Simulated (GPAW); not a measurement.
# ErS: which magnetic order is lowest

Does ErS prefer parallel or opposed moments, or none?

Method: LDA; plane waves with GPAW's PAW setups, scalar-relativistic, in GPAW 26.7.0.

## (1) The starting structure

It takes space group Fm-3m (No. 225, cubic). Conventional cell: a = 5.442 Å, b = 5.442 Å, c = 5.442 Å, α = 90.00°, β = 90.00°, γ = 90.00°. Nearest to Er lie 6 S at 2.72 Å. Nearest to S lie 6 Er at 2.72 Å. Farther neighbours and most contacts between anions are not listed.

Coordinates:

```
Er S
1.0
     0.00000    2.72100    2.72100
     2.72100    0.00000    2.72100
     2.72100    2.72100    0.00000
Er S
1 1
Direct
  0.00000 0.00000 0.00000
  0.50000 0.50000 0.50000
```

## (2) Start 1: ferro +

Parallel moments need no larger cell; this start tests for a ferromagnetic state only.

order1.py reads:

```python
import json
import numpy as np
from ase import Atoms
from ase.parallel import paropen, parprint
from gpaw import GPAW

atoms = Atoms(['Er', 'S'],
    cell=[[0.0, 2.721, 2.721],
         [2.721, 0.0, 2.721],
         [2.721, 2.721, 0.0]],
    scaled_positions=[[0.0, 0.0, 0.0],
         [0.5, 0.5, 0.5]],
    pbc=True,
    magmoms=[3.0, 0.0])
atoms.calc = GPAW(mode={'name': 'pw', 'ecut': 700},
    xc='LDA',
    kpts={'size': (8, 8, 8), 'gamma': True},
    occupations={'name': 'fermi-dirac', 'width': 0.02},
    convergence={'density': 1e-05, 'energy': 1e-05},
    maxiter=200,
    symmetry={'tolerance': 1e-4},
    txt='order1.txt')
e = atoms.get_potential_energy(force_consistent=True)
res = {'free_energy': e, 'energy_sigma0': atoms.get_potential_energy(), 'fermi_energy': atoms.calc.get_fermi_level()}
res['moments'] = atoms.get_magnetic_moments().tolist()
res['total'] = atoms.get_magnetic_moment()
parprint('site moments (muB):', np.round(res['moments'], 3))
parprint(f"total moment: {res['total']:.3f} muB")
parprint(f'free energy: {e:.6f} eV')
atoms.calc.write('order1.gpw')
with paropen('results.json', 'w') as f:
    json.dump(res, f)
```

Started as:

```console
> OMP_NUM_THREADS=1 python3 order1.py > order1.log
```

What it wrote:

```text
site moments (muB): [2.3   0.004]
total moment: 2.232 muB
free energy: -12.258689 eV

--- order1.txt ---
Input parameters:
  mode=PW(ecut=700),
  convergence={'density': 1e-05, 'energy': 1e-05},
  kpts=MonkhorstPack(size=(8, 8, 8), gamma=True),
  maxiter=200,
  occupations=Occupations(name='fermi-dirac', width=0.02),
  symmetry=Symmetry(tolerance=0.0001),
  xc=XC(name='LDA')

Diagonalizing LCAO Hamiltonian
Converting LCAO to pw mode

                S

       Er

Atoms  # Å, Bohr magnetons
|   | symbol |        x |        y |        z |    initial magnetic moments |
|---|--------|----------|----------|----------|-----------------------------|
| 0 |     Er | 0.000000 | 0.000000 | 0.000000 | ( 0.0000,  0.0000,  3.0000) |
| 1 |      S | 2.721000 | 2.721000 | 2.721000 | ( 0.0000,  0.0000,  0.0000) |

Unit cell  # Å
| periodic |        x |        y |        z |  lengths |    angles |
|----------|----------|----------|----------|----------|-----------|
|      yes | 0.000000 | 2.721000 | 2.721000 | 3.848075 | 60.000000 |
|      yes | 2.721000 | 0.000000 | 2.721000 | 3.848075 | 60.000000 |
|      yes | 2.721000 | 2.721000 | 0.000000 | 3.848075 | 60.000000 |

Number of symmetries: 48

BZ-sampling:
  Number of BZ points: 512
  Number of IBZ points: 29

  Monkhorst-Pack size: [8, 8, 8]
  Monkhorst-Pack shift: [0.0625, 0.0625, 0.0625]

K-points  # in reciprocal-cell coordinates
|     |                                coordinates |     weight |
|-----|--------------------------------------------|------------|
|   0 | (  0.00000000,   0.00000000,   0.00000000) | 0.00195312 |
|   1 | (  0.12500000,   0.12500000,   0.00000000) | 0.01171875 |
|   2 | (  0.12500000,   0.12500000,   0.12500000) | 0.01562500 |
|   3 | (  0.25000000,   0.12500000,   0.12500000) | 0.02343750 |
|   4 | (  0.25000000,   0.25000000,   0.00000000) | 0.01171875 |
|   5 | (  0.25000000,   0.25000000,   0.12500000) | 0.04687500 |
|   6 | (  0.25000000,   0.25000000,   0.25000000) | 0.01562500 |
|   7 | (  0.37500000,   0.25000000,  -0.37500000) | 0.04687500 |
|   8 | (  0.37500000,   0.25000000,   0.12500000) | 0.04687500 |
|   9 | (  0.37500000,   0.25000000,   0.25000000) | 0.04687500 |
| ... |                                            |            |
|  28 | (  0.50000000,   0.50000000,   0.50000000) | 0.00781250 |

Plane wave coefficients: 1719
Cutoff: 700.0 eV

Spin-components: 2 (collinear spins)
Bands:           23
Projectors:      13
Spin-degeneracy: 1
Datatype:        complex128

Parallelization:
  kpt:    1
  domain: 1
  band:   1

Density:
  Valence electrons: 28.0
  Components: 2
  Grid points: [24 24 24]
  Charge: 0.0  # |e|

Potential:
  Grid points: [24 24 24]

species:
  Er:
    name:    Erbium
    Z:       68.0
    valence: 22
    core:    46
    charge:  0.0  # [|e|]
    compensation charges:
      type: gauss
      rc: 0.35  # [Å]
      lmax: 2
    cutoffs:
      filter: 1.16  # [Å]
      core: 1.71  # [Å]
    projectors
    | kind |    occ | energy [eV] | rcut [Å] |
    |------|--------|-------------|----------|
    |   5s |  2.000 |     -52.025 |    1.164 |
    |   6s |  2.000 |      -3.986 |    1.164 |
    |   5p |  6.000 |     -26.531 |    1.164 |
    |   6p |  0.000 |      -1.183 |    1.164 |
    |   5d |  0.000 |      -1.079 |    1.164 |
    |   4f | 12.000 |      -3.352 |    1.164 |
    |    d |        |      26.132 |    1.164 |
    |    f |        |      23.859 |    1.164 |

    Using partial waves for Er as LCAO basis

  S:
    name:    Sulfur
    Z:       16.0
    valence: 6
    core:    10
    charge:  0.0  # [|e|]
    compensation charges:
      type: gauss
      rc: 0.24  # [Å]
      lmax: 2
    cutoffs:
      filter: 1.77  # [Å]
      core: 1.66  # [Å]
    projectors
    | kind |    occ | energy [eV] | rcut [Å] |
    |------|--------|-------------|----------|
    |   3s |  2.000 |     -17.278 |    0.974 |
    |   3p |  4.000 |      -7.106 |    0.979 |
    |    s |        |       9.933 |    0.974 |
    |    p |        |      20.105 |    0.979 |
    |    d |        |       0.000 |    0.900 |

    Using partial waves for S as LCAO basis

Reference energy: -366696.664235  # eV

eigensolver:
  PPCG
  Converge bands: occupied
  niter=2

density mixing:
  MSR1-Mixer
  Pratt-step length: 0.05
  Maximum mixing coefficient: 0.75
  Old densities: 10
  SVD Regularization: 0.005
  Good broyden scale: 1.0
  Trust region scale: 1.0
  Backstep threshold: 4.0
  History deletion threshold: 6.0
  Fourier metric: weight=20.0, sigma=0.015

occupation numbers:
  Fermi-Dirac:
    width: 0.0200  # eV

poisson solver:
  ecut: 5600.0  # eV

xc functional:
  name: None

convergence criteria:
- Maximum integral of absolute [dens]ity change: 1e-05 electrons / valence electron
- Maximum [total energy] change in last 3 cyles: 1e-05 eV / valence electron
- Maximum integral of absolute [eigenst]ate change: 4e-08 eV^2 / valence electron
maximum number of iterations: 200

SCF iterations
|iter     |      energy | eigst |  dens |  magmom |
|---------|-------------|-------|-------|---------|
|iter:   1|       0s |  -21.017710 | -0.13 |       |  +2.8380|
|iter:   2|       3s |  -13.534211 | -1.01 | -0.53 |  +2.7119|
|iter:   3|       7s |  -12.641452 | -1.63 | -1.04 |  +2.6625|
|iter:   4|      10s |  -12.637760 | -1.03 | -1.14 |  +2.5252|
|iter:   5|      14s |  -12.243939 | -1.71 | -1.10 |  +2.5363|
|iter:   6|      17s |  -12.287617 | -2.86 | -1.47 |  +2.4036|
|iter:   7|      21s |  -12.241310 | -2.42 | -1.50 |  +2.2240|
|iter:   8|      24s |  -12.240436 | -3.79 | -2.30 |  +2.1936|
|iter:   9|      27s |  -12.240491 | -3.99 | -2.57 |  +2.2044|
|iter:  10|      31s |  -12.240033 | -4.66 | -2.49 |  +2.2292|
|iter:  11|      34s |  -12.239991 | -6.32 | -2.94 |  +2.2304|
|iter:  12|      38s |  -12.240002c| -4.89 | -2.96 |  +2.2304|
|iter:  13|      41s |  -12.239940c| -5.60 | -3.05 |  +2.2293|
|iter:  14|      45s |  -12.239811c| -7.06 | -3.51 |  +2.2303|
|iter:  15|      48s |  -12.239811c| -8.54c| -4.19 |  +2.2310|
|iter:  16|      50s |  -12.239809c| -7.71c| -4.52 |  +2.2315|
|iter:  17|      52s |  -12.239809c| -8.90c| -5.41c|  +2.2315|

Converged in 17 steps
Energy contributions relative to reference atoms: (reference = -366696.664235)

Energy contributions:
  Kinetic:         -39.929274
  Coulomb:          36.758984
  Zero:              0.754732
  External:          0.000000
  Xc:               -9.805371
  Entropy:          -0.037759
  Spinorbit:         0.000000
  ----------------------------
  Free energy:     -12.258689
  Extrapolated:    -12.239809

dipole moment: (-26.860674, -26.860674, -26.860674)  # |e|*Ang

Total magnetic moment: (0.000000, 0.000000, 2.231536)

Local magnetic moments
|        x |        y |        z |
|----------|----------|----------|
| 0.000000 | 0.000000 | 2.299692 |  # Er   0
| 0.000000 | 0.000000 | 0.003583 |  # S    1

Fermi level: 9.819
Eigenvalues  # (at kpt = [0.000, 0.000, 0.000])
| band index |      eig [eV] | occ [0-1] |      eig [eV] | occ [0-1] |
|------------|---------------|-----------|---------------|-----------|
|          0 |       -39.062 |     1.000 |       -38.123 |     1.000 |
|        ... |               |           |               |           |
|          4 |        -4.648 |     1.000 |        -4.645 |     1.000 |
|          5 |         6.719 |     1.000 |         6.996 |     1.000 |
|          6 |         6.719 |     1.000 |         6.996 |     1.000 |
|          7 |         6.719 |     1.000 |         6.996 |     1.000 |
|          8 |         7.939 |     1.000 |         9.642 |     1.000 |
|          9 |         8.115 |     1.000 |         9.856 |     0.141 |
|         10 |         8.115 |     1.000 |         9.856 |     0.141 |
|         11 |         8.115 |     1.000 |         9.856 |     0.141 |
|         12 |         8.771 |     1.000 |        10.227 |     0.000 |
|         13 |         8.771 |     1.000 |        10.227 |     0.000 |
|         14 |         8.771 |     1.000 |        10.227 |     0.000 |
|         15 |        10.964 |     0.000 |        11.034 |     0.000 |
|         16 |        10.964 |     0.000 |        11.034 |     0.000 |
|         17 |        10.964 |     0.000 |        11.034 |     0.000 |
|         18 |        11.767 |     0.000 |        11.767 |     0.000 |
|         19 |        12.004 |     0.000 |        12.133 |     0.000 |
|        ... |               |           |               |           |
|         22 |        24.537 |     0.000 |        24.724 |     0.000 |

No gap
No difference between direct/indirect transitions
```

The job ended after 60 s (1 MPI rank of Arm Neoverse V2, shared host; peak memory 0.22 GiB).

This step gave:

```
magnetization  : 2.232 μB
final state    : ferromagnetic
largest moment : 2.300 μB
```

After 17 cycles the largest moment stands at 2.30 μB.

## (3) Order 2, typed as antiferro q=(0,0,1/2) +-

An opposed order shows whether the pairs that it reverses prefer unlike signs.

This order needs a doubled cell of 4 atoms. Its mesh is chosen so that both cells sample the same points.

order2.py is the script of step 2 with these lines changed:

```diff
@@ -6,13 +6,15 @@
 
-atoms = Atoms(['Er', 'S'],
+atoms = Atoms(['Er', 'Er', 'S', 'S'],
     cell=[[0.0, 2.721, 2.721],
          [2.721, 0.0, 2.721],
-         [2.721, 2.721, 0.0]],
+         [5.442, 5.442, 0.0]],
     scaled_positions=[[0.0, 0.0, 0.0],
-         [0.5, 0.5, 0.5]],
+         [0.0, 0.0, 0.5],
+         [0.5, 0.5, 0.25],
+         [0.5, 0.5, 0.75]],
     pbc=True,
-    magmoms=[3.0, 0.0])
+    magmoms=[3.0, -3.0, 0.0, 0.0])
 atoms.calc = GPAW(mode={'name': 'pw', 'ecut': 700},
     xc='LDA',
-    kpts={'size': (8, 8, 8), 'gamma': True},
+    kpts={'size': (8, 8, 4), 'gamma': True},
     occupations={'name': 'fermi-dirac', 'width': 0.02},
@@ -21,3 +23,3 @@
     symmetry={'tolerance': 1e-4},
-    txt='order1.txt')
+    txt='order2.txt')
 e = atoms.get_potential_energy(force_consistent=True)
@@ -29,3 +31,3 @@
 parprint(f'free energy: {e:.6f} eV')
-atoms.calc.write('order1.gpw')
+atoms.calc.write('order2.gpw')
 with paropen('results.json', 'w') as f:
```

Started as:

```console
> OMP_NUM_THREADS=1 python3 order2.py > order2.log
```

What it wrote:

```text
Input parameters:
  mode=PW(ecut=700),
  convergence={'density': 1e-05, 'energy': 1e-05},
  kpts=MonkhorstPack(size=(8, 8, 4), gamma=True),
  maxiter=200,
  occupations=Occupations(name='fermi-dirac', width=0.02),
  symmetry=Symmetry(tolerance=0.0001),
  xc=XC(name='LDA')

Diagonalizing LCAO Hamiltonian
Converting LCAO to pw mode

                        S
                S

                Er
       Er

Atoms  # Å, Bohr magnetons
|   | symbol |        x |        y |        z |    initial magnetic moments |
|---|--------|----------|----------|----------|-----------------------------|
| 0 |     Er | 0.000000 | 0.000000 | 0.000000 | ( 0.0000,  0.0000,  3.0000) |
| 1 |     Er | 2.721000 | 2.721000 | 0.000000 | ( 0.0000,  0.0000, -3.0000) |
| 2 |      S | 2.721000 | 2.721000 | 2.721000 | ( 0.0000,  0.0000,  0.0000) |
| 3 |      S | 5.442000 | 5.442000 | 2.721000 | ( 0.0000,  0.0000,  0.0000) |

Number of symmetries: 4

BZ-sampling:
  Number of BZ points: 256
  Number of IBZ points: 78

  Monkhorst-Pack size: [8, 8, 4]
  Monkhorst-Pack shift: [0.0625, 0.0625, 0.125]

Plane wave coefficients: 3417
Cutoff: 700.0 eV

Spin-components: 2 (collinear spins)
Bands:           38
Projectors:      26
Spin-degeneracy: 1
Datatype:        complex128

Parallelization:
  kpt:    1
  domain: 1
  band:   1

Density:
  Valence electrons: 56.0
  Components: 2
  Grid points: [24 24 48]
  Charge: 0.0  # |e|

Potential:
  Grid points: [24 24 48]

[... setups left out ...]
Reference energy: -733393.328469  # eV

convergence criteria:
- Maximum integral of absolute [dens]ity change: 1e-05 electrons / valence electron
- Maximum [total energy] change in last 3 cyles: 1e-05 eV / valence electron
- Maximum integral of absolute [eigenst]ate change: 4e-08 eV^2 / valence electron
maximum number of iterations: 200

SCF iterations
|iter     |      energy | eigst |  dens |  magmom |
|---------|-------------|-------|-------|---------|
|iter:   1|       0s |  -42.017023 | -0.10 |       |  +0.0000|
|iter:   2|      30s |  -27.032979 | -0.85 | -0.53 |  +0.0000|
|iter:   3|      60s |  -25.175248 | -1.40 | -1.05 |  -0.0000|
|iter:   4|      90s |  -25.414801 | -0.84 | -1.20 |  +0.0000|
|iter:   5|     121s |  -24.453584 | -1.22 | -1.09 |  -0.0000|
|iter:   6|     151s |  -24.518248 | -2.74 | -1.56 |  +0.0000|
[...]
|iter:  10|     272s |  -24.432537 | -3.58 | -2.28 |  -0.0000|
|iter:  11|     302s |  -24.426452 | -4.16 | -2.38 |  +0.0000|
|iter:  12|     332s |  -24.421153 | -3.60 | -2.45 |  +0.0000|
|iter:  13|     363s |  -24.421086 | -5.61 | -3.01 |  +0.0000|
|iter:  14|     393s |  -24.420982c| -6.32 | -2.80 |  +0.0000|
|iter:  15|     424s |  -24.420860c| -5.86 | -3.08 |  +0.0001|
```

Elapsed: 8.3 min, on 1 MPI rank; peak memory 0.62 GiB.

The run was cut off at its time limit.

It was cut off while still iterating. More time helps where the residual falls; where it has stalled, the mixing must change.

## (4) Order 3, typed as antiferro q=(0,1/2,1/2) +-

Reversing part of the moments tests the sign of the couplings between them.

This order needs a doubled cell of 4 atoms. Its mesh is chosen so that both cells sample the same points.

order3.py is the script of step 3 with these lines changed:

```diff
@@ -8,8 +8,8 @@
     cell=[[0.0, 2.721, 2.721],
-         [2.721, 0.0, 2.721],
-         [5.442, 5.442, 0.0]],
+         [5.442, 0.0, 5.442],
+         [5.442, 2.721, 2.721]],
     scaled_positions=[[0.0, 0.0, 0.0],
-         [0.0, 0.0, 0.5],
-         [0.5, 0.5, 0.25],
-         [0.5, 0.5, 0.75]],
+         [0.0, 0.5, 0.0],
+         [0.5, 0.0, 0.5],
+         [0.5, 0.5, 0.5]],
     pbc=True,
@@ -18,3 +18,3 @@
     xc='LDA',
-    kpts={'size': (8, 8, 4), 'gamma': True},
+    kpts={'size': (8, 4, 8), 'gamma': True},
     occupations={'name': 'fermi-dirac', 'width': 0.02},
@@ -23,3 +23,3 @@
     symmetry={'tolerance': 1e-4},
-    txt='order2.txt')
+    txt='order3.txt')
 e = atoms.get_potential_energy(force_consistent=True)
@@ -31,3 +31,3 @@
 parprint(f'free energy: {e:.6f} eV')
-atoms.calc.write('order2.gpw')
+atoms.calc.write('order3.gpw')
 with paropen('results.json', 'w') as f:
```

Started as:

```console
> OMP_NUM_THREADS=1 python3 order3.py > order3.log
```

What it wrote:

```text
UserWarning: The angles between your unit-cell vectors are 30.0, 54.7 and 60.0 degrees.  Results may be wrong!  Please Niggli-reduce your unit-cell so that the angles are closer to 90 degrees:

  from ase.build import niggli_reduce
  niggli_reduce(atoms)

UserWarning: Initial realspace grid (24,48,42) inconsistent with symmetries.
UserWarning: Using symmetrized grid: (48,48,48).

--- order3.txt ---
Input parameters:
  mode=PW(ecut=700),
  convergence={'density': 1e-05, 'energy': 1e-05},
  kpts=MonkhorstPack(size=(8, 4, 8), gamma=True),
  maxiter=200,
[...]
- Maximum integral of absolute [dens]ity change: 1e-05 electrons / valence electron
- Maximum [total energy] change in last 3 cyles: 1e-05 eV / valence electron
- Maximum integral of absolute [eigenst]ate change: 4e-08 eV^2 / valence electron
maximum number of iterations: 200

SCF iterations
|iter     |      energy | eigst |  dens |  magmom |
|---------|-------------|-------|-------|---------|
|iter:   1|       0s |  -42.024788 | -0.10 |       |  +0.0000|
|iter:   2|     107s |  -27.031089 | -0.85 | -0.54 |  -0.0000|
|iter:   3|     214s |  -25.197074 | -1.42 | -1.06 |  +0.0000|
|iter:   4|     320s |  -25.415791 | -0.86 | -1.21 |  -0.0000|
|iter:   5|     427s |  -24.461991 | -1.22 | -1.10 |  +0.0000|
```

It took 11 min on 1 MPI rank; peak memory 0.87 GiB.

The program warns that the cell vectors are strongly skewed. A reduced cell would be the safer input.

The run was cut off at its time limit.

The skewed cell forces a large grid; a reduced cell would run far faster.

## (5) Order 4, typed as no spin polarisation

This run holds no moments, which gives a state to set the others against.

nospin.py reads:

```python
import json
import numpy as np
from ase import Atoms
from ase.parallel import paropen, parprint
from gpaw import GPAW

atoms = Atoms(['Er', 'S'],
    cell=[[0.0, 2.721, 2.721],
         [2.721, 0.0, 2.721],
         [2.721, 2.721, 0.0]],
    scaled_positions=[[0.0, 0.0, 0.0],
         [0.5, 0.5, 0.5]],
    pbc=True)
atoms.calc = GPAW(mode={'name': 'pw', 'ecut': 700},
    xc='LDA',
    kpts={'size': (8, 8, 8), 'gamma': True},
    occupations={'name': 'fermi-dirac', 'width': 0.02},
    convergence={'density': 1e-05, 'energy': 1e-05},
    maxiter=200,
    symmetry={'tolerance': 1e-4},
    txt='nospin.txt')
e = atoms.get_potential_energy(force_consistent=True)
res = {'free_energy': e, 'energy_sigma0': atoms.get_potential_energy(), 'fermi_energy': atoms.calc.get_fermi_level()}
parprint(f'free energy: {e:.6f} eV')
atoms.calc.write('nospin.gpw')
with paropen('results.json', 'w') as f:
    json.dump(res, f)
```

Started as:

```console
> OMP_NUM_THREADS=1 python3 nospin.py > nospin.log
```

What it wrote:

```text
free energy: -11.482640 eV

--- nospin.txt ---
Input parameters:
  mode=PW(ecut=700),
  convergence={'density': 1e-05, 'energy': 1e-05},
  kpts=MonkhorstPack(size=(8, 8, 8), gamma=True),
  maxiter=200,
  occupations=Occupations(name='fermi-dirac', width=0.02),
  symmetry=Symmetry(tolerance=0.0001),
  xc=XC(name='LDA')

Diagonalizing LCAO Hamiltonian
Converting LCAO to pw mode

                S

       Er

[...]
|          0 |       -38.313 |     2.000 |
|        ... |               |           |
|          4 |        -4.694 |     2.000 |
|          5 |         6.907 |     2.000 |
|          6 |         6.907 |     2.000 |
|          7 |         6.907 |     2.000 |
[...]
|         17 |        11.044 |     0.000 |
|         18 |        11.760 |     0.000 |
|         19 |        12.126 |     0.000 |
|         20 |        12.126 |     0.000 |

No gap
No difference between direct/indirect transitions


[key lines of the parts left out:]
Free energy:     -11.482640
Converged in 15 steps
dipole moment: (-26.785189, -26.785189, -26.785189)  # |e|*Ang
Fermi level: 9.427
```

It took 25 s on 1 MPI rank; peak memory 0.19 GiB.

This step gave:

```
final state : non-magnetic (no spin polarisation)
```

It lies 776 meV a seeded atom over the first start.

## (6) The states side by side

These are free energies at a smearing of 0.02 eV, so its entropy term is in the differences. They are divided by the number of seeded atoms, so that cells of unlike size compare. Wavevectors q in the names are fractions of the reciprocal vectors of the first run's cell.

Orders:

```csv
start,final state,typed order kept,energy over the lowest (meV a seeded atom),largest site moment (μB),net moment (μB a primitive cell),mesh matched,CPU time (s)
ferro +,ferromagnetic,yes,0,2.3,2.232,yes,59.77
no spin polarisation,non-magnetic,-,776,0,0,yes,25.14
```

## (7) Outcome

* lower run: with moments
* largest site moment: 2.30 μB
* next state: non-magnetic, 776 meV a seeded atom higher
* energy gained by spin polarisation: 776 meV a seeded atom

In words: No opposed order could be compared. The parallel start holds moments up to 2.30 μB. 2 starts gave no converged result and are missing from the ranking; a lower order may hide there. No antiferromagnetic order was obtained, so the session says nothing on how the moments order. Open f shells have many stationary orbital fillings, so the state need not be the lowest, and spin-only moments miss the orbital part. Without a U the functional spreads the 4f electrons too much, so the state and its energies are unreliable.

[Logs and program files are shortened in this print: banners, set-up blocks, solver, clock and traceback lines can be left out without a mark of their own.]

[Logs are printed without paths, hosts, clocks, repeated set-up lines and the standing remarks that a program may print on its own settings, such as how far it seeks lower states.]

[Hosts, paths, dates, database ids (printed as entryN), source tags and the programs' standing remarks are cut or masked in the printed files.]

[Where a cell is said to come from a database of computed structures, the database is the Materials Project.]
